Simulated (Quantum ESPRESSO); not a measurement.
# BeSe: valence-band photoemission, part 4 of 7

What would valence photoemission of BeSe look like, and what sets its shape?

Quantum ESPRESSO 7.5; DFT, LDA, plane waves, ultrasoft GBRV pseudopotentials, scalar-relativistic.

So far. Step 2 (The base run: self-consistent run): At this level the gap is 2.37 eV on the k-mesh of the self-consistent run, which can miss the band edges.

The database entry behind the starting cell differs from later determinations by our own check (about 1.3 % short), so it need not match the best structure at ambient conditions.

## 4. Projected DOS and spectra (continued)

The broadened DOS, unweighted empty DOS has structure finer than the step of the table below, so its rows give means over 0.5 eV, whole bins alone (the curve runs from -0.934 to 12.3 eV). Peaks (eV: height): 4.77: 1.51, 6.07: 1.73, 7.77: 1.30, 9.17: 1.09, 10.27: 1.07.

The broadened DOS, unweighted empty DOS by E, zero at the valence-band maximum; means over each step:

```csv
E (eV),"broadened DOS, unweighted empty DOS (states/eV/cell)"
1.5,2.2e-5
2.0,0.00471
2.5,0.0633
3.0,0.187
3.5,0.350
4.0,0.611
4.5,1.22
5.0,1.43
5.5,1.27
6.0,1.66
6.5,1.48
7.0,1.11
7.5,1.20
8.0,1.16
8.5,0.839
9.0,1.02
9.5,0.960
10.0,0.939
10.5,0.950
11.0,0.898
11.5,0.885
12.0,1.12
```

The spectra weight each projected shell by its atomic cross section (Dirac–Hartree–Slater) and angular factor, for linear light with the analyser at 30° from the polarisation. Broadening, on top of any smearing of the DOS itself: a Gaussian of 0.3 eV and a Lorentzian of 0.2 eV plus 0 times the binding energy (full widths). Curves are cut 10 eV under the photon energy, above any shell that the free atom's threshold puts out of reach, or at the lower edge of the window: 11.2 eV at 21.2 eV, 15.8 eV at 60 eV, 15.8 eV at 600 eV, 15.8 eV at 1486.7 eV and 15.8 eV at 9251.7 eV. Dipole terms alone, which is rough above 3 keV; no background, satellites or final-state effects.

How the area divides among the shells (%):

```csv
shell,21.2 eV,60 eV,600 eV,1486.7 eV,9251.7 eV
Se 4s,0.0,37.0,31.6,37.0,69.8
Se 4p,91.1,24.8,66.6,62.3,30.0
Be 2s,3.6,27.9,1.7,0.7,0.2
Be 2p,5.3,10.3,0.0,0.0,0.0
```

## 5. The base run: bands

The bands are solved at chosen points on the fixed potential.

The input, bands.in:

```
&control
  calculation = 'bands'
  prefix = 'pes'
  outdir = './tmp'
  pseudo_dir = './pp'
  verbosity = 'high'
/
&system
  ibrav = 0
  nat = 2
  ntyp = 2
  ecutwfc = 40.0
  ecutrho = 200.0
  occupations = 'smearing'
  nbnd = 13
  smearing = 'fd'
  degauss = 0.00147
/
&electrons
  conv_thr = 1.2e-08
  mixing_beta = 0.5
  electron_maxstep = 120
  diago_full_acc = .true.
/
ATOMIC_SPECIES
Se 78.9710 se_lda_v1.uspp.F.UPF
Be 9.0122 be_lda_v1.4.uspp.F.UPF
CELL_PARAMETERS angstrom
 0.000000000 2.535000000 2.535000000
 2.535000000 0.000000000 2.535000000
 2.535000000 2.535000000 0.000000000
ATOMIC_POSITIONS crystal
Se 0.750000000 0.750000000 0.750000000
Be 0.000000000 0.000000000 0.000000000
K_POINTS crystal
92
 0.00000000 0.00000000 0.00000000 1
 -0.03333333 -0.03333333 0.00000000 1
 -0.06666667 -0.06666667 0.00000000 1
 -0.10000000 -0.10000000 0.00000000 1
 -0.13333333 -0.13333333 0.00000000 1
 -0.16666667 -0.16666667 0.00000000 1
 ! [... 84 more points ...]
 -0.50000000 -0.48333333 0.01666667 1
 -0.50000000 -0.50000000 0.00000000 1
```

Started as:

```
$ OMP_NUM_THREADS=1 mpirun -n 4 pw.x -nk 4 -in bands.in > bands.out
```

The program printed:

```text
[banner, memory and clock lines left out]
Program PWSCF v.7.5 starts

          URL

     Atomic positions and unit cell read from directory:
     ./tmp/pes.save/

     Message from routine setup:
     using ibrav=0 with symmetry is DISCOURAGED, use correct ibrav instead

     G-vector sticks info

     bravais-lattice index     =            0
     lattice parameter (alat)  =       6.7747  a.u.
     unit-cell volume          =     219.8672 (a.u.)^3
     number of atoms/cell      =            2
     number of atomic types    =            2
     number of electrons       =        10.00
     number of Kohn-Sham states=           13
     kinetic-energy cutoff     =      40.0000  Ry
     charge density cutoff     =     200.0000  Ry
     Exchange-correlation=  SLA  PZ   NOGX NOGC
                           (   1   1   0   0   0   0   0)

     celldm(1)=   6.774727  celldm(2)=   0.000000  celldm(3)=   0.000000
     celldm(4)=   0.000000  celldm(5)=   0.000000  celldm(6)=   0.000000

     crystal axes: (cart. coord. in units of alat)
               a(1) = (   0.000000   0.707107   0.707107 )
               a(2) = (   0.707107   0.000000   0.707107 )
               a(3) = (   0.707107   0.707107   0.000000 )

     reciprocal axes: (cart. coord. in units 2 pi/alat)
               b(1) = ( -0.707107  0.707107  0.707107 )
               b(2) = (  0.707107 -0.707107  0.707107 )
               b(3) = (  0.707107  0.707107 -0.707107 )

     PseudoPot. # 1 for Se read from file:
     ./pp/se_lda_v1.uspp.F.UPF
     Pseudo is Ultrasoft + core correction, Zval =  6.0
     Generated by new atomic code, or converted to UPF format
     Using radial grid of  877 points,  6 beta functions with:
                l(1) =   0
                l(2) =   0
                l(3) =   1
                l(4) =   1
                l(5) =   2
                l(6) =   2
     Q(r) pseudized with  8 coefficients,  rinner =    1.300   1.300   1.300
                                                       1.300   1.300

     PseudoPot. # 2 for Be read from file:
     ./pp/be_lda_v1.4.uspp.F.UPF
     Pseudo is Ultrasoft, Zval =  4.0
     Generated by new atomic code, or converted to UPF format
     Using radial grid of  769 points,  6 beta functions with:
                l(1) =   0
                l(2) =   0
                l(3) =   0
                l(4) =   1
                l(5) =   1
                l(6) =   2
     Q(r) pseudized with 10 coefficients,  rinner =    1.000   1.000   1.000
                                                       1.000   1.000

     atomic species   valence    mass     pseudopotential
     Se                6.00    78.97100     Se( 1.00)
     Be                4.00     9.01220     Be( 1.00)

     24 Sym. Ops. (no inversion) found

                                    s                        frac. trans.

      isym =  1     identity

 cryst.   s( 1) = (     1          0          0      )
                  (     0          1          0      )
                  (     0          0          1      )

 cart.    s( 1) = (  1.0000000 -0.0000000  0.0000000 )
                  ( -0.0000000  1.0000000  0.0000000 )
                  ( -0.0000000  0.0000000  1.0000000 )

      isym =  2     180 deg rotation - cart. axis [0,0,1]

 cryst.   s( 2) = (     0          1         -1      )
                  (     1          0         -1      )
                  (     0          0         -1      )

 cart.    s( 2) = ( -1.0000000  0.0000000  0.0000000 )
                  (  0.0000000 -1.0000000  0.0000000 )
                  (  0.0000000 -0.0000000  1.0000000 )

      isym =  3     180 deg rotation - cart. axis [0,1,0]

 cryst.   s( 3) = (     0         -1          1      )
                  (     0         -1          0      )
                  (     1         -1          0      )

 cart.    s( 3) = ( -1.0000000 -0.0000000 -0.0000000 )
                  (  0.0000000  1.0000000 -0.0000000 )
                  (  0.0000000  0.0000000 -1.0000000 )

      isym =  4     180 deg rotation - cart. axis [1,0,0]

 cryst.   s( 4) = (    -1          0          0      )
                  (    -1          0          1      )
                  (    -1          1          0      )

 cart.    s( 4) = (  1.0000000  0.0000000 -0.0000000 )
                  ( -0.0000000 -1.0000000 -0.0000000 )
                  ( -0.0000000 -0.0000000 -1.0000000 )

      isym =  5     120 deg rotation - cart. axis [-1,-1,-1]

 cryst.   s( 5) = (     0          0          1      )
[...]
cart.    s( 5) = (  0.0000000  1.0000000 -0.0000000 )
[...]
isym =  6     120 deg rotation - cart. axis [-1,1,1]

 cryst.   s( 6) = (     1         -1          0      )
[...]
cart.    s( 6) = ( -0.0000000 -1.0000000 -0.0000000 )
[...]
isym =  7     120 deg rotation - cart. axis [1,1,-1]

 cryst.   s( 7) = (    -1          1          0      )
[...]
cart.    s( 7) = ( -0.0000000  1.0000000  0.0000000 )
[...]
isym =  8     120 deg rotation - cart. axis [1,-1,1]

 cryst.   s( 8) = (     0          0         -1      )
[...]
cart.    s( 8) = (  0.0000000 -1.0000000  0.0000000 )
[...]
isym =  9     120 deg rotation - cart. axis [1,1,1]

 cryst.   s( 9) = (     0          1          0      )
[...]
cart.    s( 9) = ( -0.0000000  0.0000000  1.0000000 )
[...]
isym = 10     120 deg rotation - cart. axis [-1,1,-1]

 cryst.   s(10) = (    -1          0          1      )
[...]
cart.    s(10) = (  0.0000000 -0.0000000  1.0000000 )
[...]
isym = 11     120 deg rotation - cart. axis [1,-1,-1]

 cryst.   s(11) = (     1          0         -1      )
[...]
cart.    s(11) = (  0.0000000  0.0000000 -1.0000000 )
[...]
isym = 12     120 deg rotation - cart. axis [-1,-1,1]

 cryst.   s(12) = (     0         -1          0      )
[...]
cart.    s(12) = ( -0.0000000 -0.0000000 -1.0000000 )
[...]
isym = 13     inv. 180 deg rotation - cart. axis [1,1,0]

 cryst.   s(13) = (     1          0         -1      )
[...]
cart.    s(13) = (  0.0000000 -1.0000000  0.0000000 )
[...]
isym = 14     inv. 180 deg rotation - cart. axis [1,-1,0]

 cryst.   s(14) = (     0          1          0      )
[...]
cart.    s(14) = ( -0.0000000  1.0000000  0.0000000 )
[...]
isym = 15     inv.  90 deg rotation - cart. axis [0,0,-1]

 cryst.   s(15) = (     0         -1          0      )
[...]
Computing kpt #:    10  of    23 on this pool

     Computing kpt #:    11  of    23 on this pool

     Computing kpt #:    12  of    23 on this pool

     Computing kpt #:    13  of    23 on this pool

     Computing kpt #:    14  of    23 on this pool

     Computing kpt #:    15  of    23 on this pool

     Computing kpt #:    16  of    23 on this pool

     Computing kpt #:    17  of    23 on this pool

     Computing kpt #:    18  of    23 on this pool

     Computing kpt #:    19  of    23 on this pool

     Computing kpt #:    20  of    23 on this pool

     Computing kpt #:    21  of    23 on this pool

     Computing kpt #:    22  of    23 on this pool

     Computing kpt #:    23  of    23 on this pool

     ethr =  1.20E-10,  avg # of iterations = 60.8

     End of band structure calculation

          k = 0.0000 0.0000 0.0000 (   941 PWs)   bands (ev):

   -92.1627  -8.4277   5.6995   5.6995   5.6995  10.1877  10.6393  10.6393
    10.6393  17.8081  18.4476  18.4476  20.2666

          k = 0.0000-0.0000-0.0471 (   941 PWs)   bands (ev):

   -92.1627  -8.4120   5.5933   5.6415   5.6415  10.2351  10.6831  10.7230
    10.7230  17.7763  18.1109  18.4717  20.3131

          k = 0.0000-0.0000-0.0943 (   933 PWs)   bands (ev):

   -92.1626  -8.3652   5.3052   5.4799   5.4799  10.2592  10.8988  10.9617
    10.9617  17.1509  18.0998  18.5439  20.4530

          k =-0.0000 0.0000-0.1414 (   937 PWs)   bands (ev):

   -92.1626  -8.2880   4.8969   5.2431   5.2431  10.1780  11.2898  11.3259
    11.3259  16.3544  18.3386  18.6642  20.6863

          k =-0.0000 0.0000-0.1886 (   937 PWs)   bands (ev):

   -92.1625  -8.1818   4.4230   4.9623   4.9623  10.0345  11.7112  11.7835
    11.7835  15.6771  18.6639  18.8324  21.0135

          k = 0.0000-0.0000-0.2357 (   929 PWs)   bands (ev):

   -92.1624  -8.0486   3.9194   4.6627   4.6627   9.8555  11.9912  12.3078
    12.3078  15.2768  19.0460  19.0483  21.4347

          k =-0.0000 0.0000-0.2828 (   942 PWs)   bands (ev):

   -92.1625  -7.8912   3.4082   4.3626   4.3626   9.6538  11.9693  12.8787
    12.8787  15.3026  19.3112  19.4588  21.9494

          k =-0.0000 0.0000-0.3300 (   950 PWs)   bands (ev):

   -92.1626  -7.7133   2.9039   4.0748   4.0748   9.4369  11.6760  13.4817
    13.4817  15.7159  19.6207  19.8751  22.5565

          k = 0.0000-0.0000-0.3771 (   950 PWs)   bands (ev):

   -92.1625  -7.5199   2.4171   3.8080   3.8080   9.2095  11.2760  14.1057
    14.1057  16.3435  19.9755  20.2676  23.2534

          k = 0.0000-0.0000-0.4243 (   938 PWs)   bands (ev):

   -92.1623  -7.3174   1.9573   3.5684   3.5684   8.9765  10.8818  14.7415
    14.7415  17.0608  20.3741  20.6116  24.0330

          k = 0.0000-0.0000-0.4714 (   950 PWs)   bands (ev):

   -92.1625  -7.1142   1.5342   3.3602   3.3602   8.7454  10.5422  15.3792
    15.3792  17.7999  20.8133  20.8848  24.8337

          k =-0.0000 0.0000-0.5185 (   950 PWs)   bands (ev):

   -92.1625  -6.9206   1.1593   3.1865   3.1865   8.5284  10.2729  16.0055
    16.0055  18.5188  21.0694  21.2876  24.4270

          k =-0.0000 0.0000-0.5657 (   942 PWs)   bands (ev):

   -92.1624  -6.7488   0.8456   3.0494   3.0494   8.3401  10.0735  16.5983
    16.5983  19.1868  21.1496  21.7854  23.6456

          k =-0.0000 0.0000-0.6128 (   950 PWs)   bands (ev):

   -92.1625  -6.6123   0.6071   2.9506   2.9506   8.1948   9.9377  17.1173
    17.1173  19.7801  21.1135  22.2791  22.9820

          k = 0.0000-0.0000-0.6600 (   942 PWs)   bands (ev):

   -92.1624  -6.5239   0.4574   2.8909   2.8909   8.1033   9.8591  17.4932
    17.4932  20.2807  20.9555  22.5179  22.5179

          k = 0.0000 0.0000-0.7071 (   950 PWs)   bands (ev):

   -92.1625  -6.4933   0.4062   2.8709   2.8709   8.0720   9.8333  17.6348
    17.6348  20.6618  20.6898  22.3466  22.3466

          k = 0.0118 0.0118-0.7071 (   942 PWs)   bands (ev):

[...]
k = 0.0236 0.0236-0.7071 (   942 PWs)   bands (ev):

[...]
k = 0.0354 0.0354-0.7071 (   950 PWs)   bands (ev):

[...]
k = 0.0471 0.0471-0.7071 (   950 PWs)   bands (ev):

[...]
k = 0.0589 0.0589-0.7071 (   950 PWs)   bands (ev):

[...]
k = 0.0707 0.0707-0.7071 (   954 PWs)   bands (ev):

[...]
k = 0.0825 0.0825-0.7071 (   954 PWs)   bands (ev):

[...]
k = 0.0943 0.0943-0.7071 (   952 PWs)   bands (ev):

[...]
k = 0.1061 0.1061-0.7071 (   952 PWs)   bands (ev):

[...]
k = 0.1179 0.1179-0.7071 (   948 PWs)   bands (ev):

[...]
k = 0.1296 0.1296-0.7071 (   951 PWs)   bands (ev):

[...]
k = 0.1414 0.1414-0.7071 (   951 PWs)   bands (ev):

[...]
k = 0.1532 0.1532-0.7071 (   951 PWs)   bands (ev):

[...]
k = 0.1650 0.1650-0.7071 (   951 PWs)   bands (ev):

[...]
k = 0.1768 0.1768-0.7071 (   937 PWs)   bands (ev):

[...]
k = 0.5303-0.0000-0.5303 (   937 PWs)   bands (ev):

[...]
k = 0.4950-0.0000-0.4950 (   945 PWs)   bands (ev):

[...]
k = 0.3889-0.0000-0.3889 (   945 PWs)   bands (ev):

[...]
k = 0.3182-0.0000-0.3182 (   933 PWs)   bands (ev):

[...]
k = 0.2828-0.0000-0.2828 (   937 PWs)   bands (ev):

[...]
k = 0.2475-0.0000-0.2475 (   935 PWs)   bands (ev):

[...]
k = 0.1414-0.0000-0.1414 (   931 PWs)   bands (ev):

[...]
k = 0.0707-0.0000-0.0707 (   933 PWs)   bands (ev):

[...]
k = 0.0354-0.0000-0.0354 (   941 PWs)   bands (ev):

[...]
k = 0.0000 0.0000 0.0000 (   941 PWs)   bands (ev):

[...]
k = 0.3300-0.0000-0.7071 (   940 PWs)   bands (ev):

[...]
k = 0.2828-0.0000-0.7071 (   940 PWs)   bands (ev):

[...]
k = 0.2593-0.0000-0.7071 (   944 PWs)   bands (ev):

[...]
k = 0.2357-0.0000-0.7071 (   938 PWs)   bands (ev):

[...]
k = 0.2121-0.0000-0.7071 (   942 PWs)   bands (ev):

[...]
k = 0.1886-0.0000-0.7071 (   946 PWs)   bands (ev):

[...]
k = 0.1650 0.0000-0.7071 (   952 PWs)   bands (ev):

   -92.1625  -6.4747   0.6175   2.4156   2.5144   9.1903  10.7682  16.0358
    16.5631  19.6372  19.7263  21.9838  22.7992

          k = 0.1414 0.0000-0.7071 (   956 PWs)   bands (ev):

   -92.1626  -6.4790   0.5624   2.5233   2.5893   8.9143  10.5342  16.4358
    16.8547  19.7648  19.8225  21.9788  22.7586

          k = 0.1179 0.0000-0.7071 (   948 PWs)   bands (ev):

   -92.1625  -6.4829   0.5151   2.6212   2.6623   8.6704  10.3289  16.7936
    17.1029  19.9232  19.9494  21.9831  22.7040

          k = 0.0943 0.0000-0.7071 (   950 PWs)   bands (ev):

   -92.1625  -6.4864   0.4762   2.7064   2.7299   8.4628  10.1554  17.0965
    17.3026  20.1083  20.1083  22.0024  22.6332

          k = 0.0707 0.0000-0.7071 (   950 PWs)   bands (ev):

   -92.1625  -6.4893   0.4457   2.7762   2.7880   8.2956  10.0168  17.3345
    17.4528  20.2907  20.3070  22.0462  22.5472

          k = 0.0471 0.0000-0.7071 (   946 PWs)   bands (ev):

   -92.1624  -6.4915   0.4238   2.8281   2.8328   8.1726   9.9157  17.5029
    17.5557  20.4717  20.4950  22.1280  22.4550

          k = 0.0236 0.0000-0.7071 (   942 PWs)   bands (ev):

   -92.1624  -6.4928   0.4106   2.8601   2.8612   8.0974   9.8540  17.6022
    17.6154  20.6097  20.6362  22.2540  22.3779

          k = 0.0000 0.0000-0.7071 (   950 PWs)   bands (ev):

   -92.1625  -6.4933   0.4062   2.8709   2.8709   8.0720   9.8333  17.6348
    17.6348  20.6618  20.6898  22.3466  22.3466

     XML data file, pseudopotentials, collected wavefunctions

                                        0.00s GPU  (    1529 calls)
```

Wall time 7.7 s (4 MPI ranks of Arm Neoverse V2, shared host).

Numbers from this step:

```yaml
gap_on_the_path: 2.373 eV
least_direct_gap_on_the_path: 4.488 eV
valence_top_on_path: -2.00e-4 eV
```

Electronic bands along the path, in eV, zero at the valence-band maximum; v1 is the highest filled band, c1 the lowest empty one:

```csv
point,v3,v2,v1,c1,c2,c3,c4
Γ,0.00,0.00,0.00,4.49,4.94,4.94,4.94
0.47 of the way,-2.80,-1.62,-1.62,3.74,5.98,7.78,7.78
X,-5.29,-2.83,-2.83,2.37,4.13,11.94,11.94
0.47 of the way,-5.19,-3.34,-2.73,2.84,4.70,11.33,11.43
U,-4.83,-4.30,-2.37,3.59,6.83,9.84,10.22
jump to K,-4.83,-4.30,-2.37,3.59,6.83,9.84,10.22
0.47 of the way,-4.03,-2.54,-0.77,5.34,6.31,6.75,7.96
Γ,0.00,0.00,0.00,4.49,4.94,4.94,4.94
0.53 of the way,-3.85,-0.73,-0.73,4.50,5.92,5.92,8.75
L,-6.01,-1.15,-1.15,4.41,5.91,5.91,9.89
0.53 of the way,-5.42,-3.16,-2.11,5.41,5.82,8.73,9.69
W,-4.55,-4.08,-3.54,6.07,7.14,7.26,8.28
0.53 of the way,-5.08,-3.28,-3.19,3.49,5.07,10.34,10.86
X,-5.29,-2.83,-2.83,2.37,4.13,11.94,11.94
```

The electronic bands as a text plot (rows in eV, shown from -6.0 to 4.9 only):

```
    4.7 |++      ++    +     +     ++++++++++      +        + +
    4.3 |  +++     ++++    ++                ++++++            ++
    3.8 |     +           +                                  +
    3.3 |      ++       ++                                    +
    2.9 |        ++    +                                       +
    2.4 |          ++++                                         +
    2.0 |
    1.5 |
    1.1 |
    0.6 |
    0.2 |*                           ****
   -0.3 |***                     ***********
   -0.8 |  **                   *  ***   *  ***
   -1.2 |   **                **  * *          ******
   -1.7 |    ***            **   * *               ***
   -2.1 |       **        **              *           **
   -2.6 |     *   *** ****      * *        *         *
   -3.0 |            **        * *                    * *    ****
   -3.5 |      *       **    **             *          * *****
   -4.0 |       **          *   *                       *****
   -4.4 |         *      ***   *             *           ***
   -4.9 |          *    *******               *         *   **
   -5.3 |           ****                              **      ***
   -5.8 |                                      *******
         Γ           X  U|K            Γ         L        W     X
```

At this level the gap is 2.37 eV on the path.

On this path the gap is indirect, 2.37 eV, with the valence top at Γ and the conduction bottom at X. The least direct gap is 4.49 eV.

## 6. Other settings: self-consistent run

Against step 2, at the same geometry, the solver changes.

This step: DFT, LDA, plane waves, ultrasoft GBRV pseudopotentials, scalar-relativistic; changed: diagonalization = "ppcg" (Quantum ESPRESSO 7.5).

Other settings are tried.

The input, scf.in:

```
&control
  calculation = 'scf'
  prefix = 'pes'
  outdir = './tmp'
  pseudo_dir = './pp'
  tprnfor = .true.
  tstress = .true.
/
&system
  ibrav = 0
  nat = 2
  ntyp = 2
  ecutwfc = 40.0
  ecutrho = 200.0
  occupations = 'smearing'
  nbnd = 13
  smearing = 'fd'
  degauss = 0.00147
/
&electrons
  conv_thr = 1.2e-08
  mixing_beta = 0.5
  electron_maxstep = 120
  diagonalization = 'ppcg'
/
ATOMIC_SPECIES
Se 78.9710 se_lda_v1.uspp.F.UPF
Be 9.0122 be_lda_v1.4.uspp.F.UPF
CELL_PARAMETERS angstrom
 0.000000000 2.535000000 2.535000000
 2.535000000 0.000000000 2.535000000
 2.535000000 2.535000000 0.000000000
ATOMIC_POSITIONS crystal
Se 0.750000000 0.750000000 0.750000000
Be 0.000000000 0.000000000 0.000000000
K_POINTS automatic
10 10 10 0 0 0
```

Started as:

```
$ OMP_NUM_THREADS=1 mpirun -n 4 pw.x -nk 4 -in scf.in > scf.out
```

The program printed:

```text
[banner, memory and clock lines left out]
Program PWSCF v.7.5 starts

          URL

 %%%%%%%%%%%%%%%%%%%%%%%%%%%%%%%%%%%%%%%%%%%%%%%%%%%%%%%%%%%%%%%%%%%%%%%%%%%%%%
     Error in routine iosys (1):
     PPCG diagonalization not supported anymore (Dec. 2024)
 %%%%%%%%%%%%%%%%%%%%%%%%%%%%%%%%%%%%%%%%%%%%%%%%%%%%%%%%%%%%%%%%%%%%%%%%%%%%%%

     stopping ...
MPI_ABORT was invoked on rank 1 in communicator MPI_COMM_WORLD
  Errorcode: 1

NOTE: invoking MPI_ABORT causes Open MPI to kill all MPI processes.
You may or may not see output from other processes, depending on
exactly when Open MPI kills them.

"abort". This may have caused other processes in the application to be
terminated by signals sent by prterun (as reported here).
```

Elapsed: 0.5 s, on 4 MPI ranks.

The input was rejected at the start.

[end of part 4 of 7]

[Logs are printed without paths, hosts, clocks, repeated set-up lines and the standing remarks that a program may print on its own settings, such as how far it seeks lower states.]

[Hosts, paths, dates, database ids (printed as entryN), source tags and the programs' standing remarks are cut or masked in the printed files.]

[Maps of the electrostatic potential energy from the unnamed code leave out the sawtooth potential of an applied field or a dipole correction, so their vacuum need not be flat; work functions include it.]

[Peak lists hold at most the 14 tallest peaks of each spectrum; further lines can be left out.]
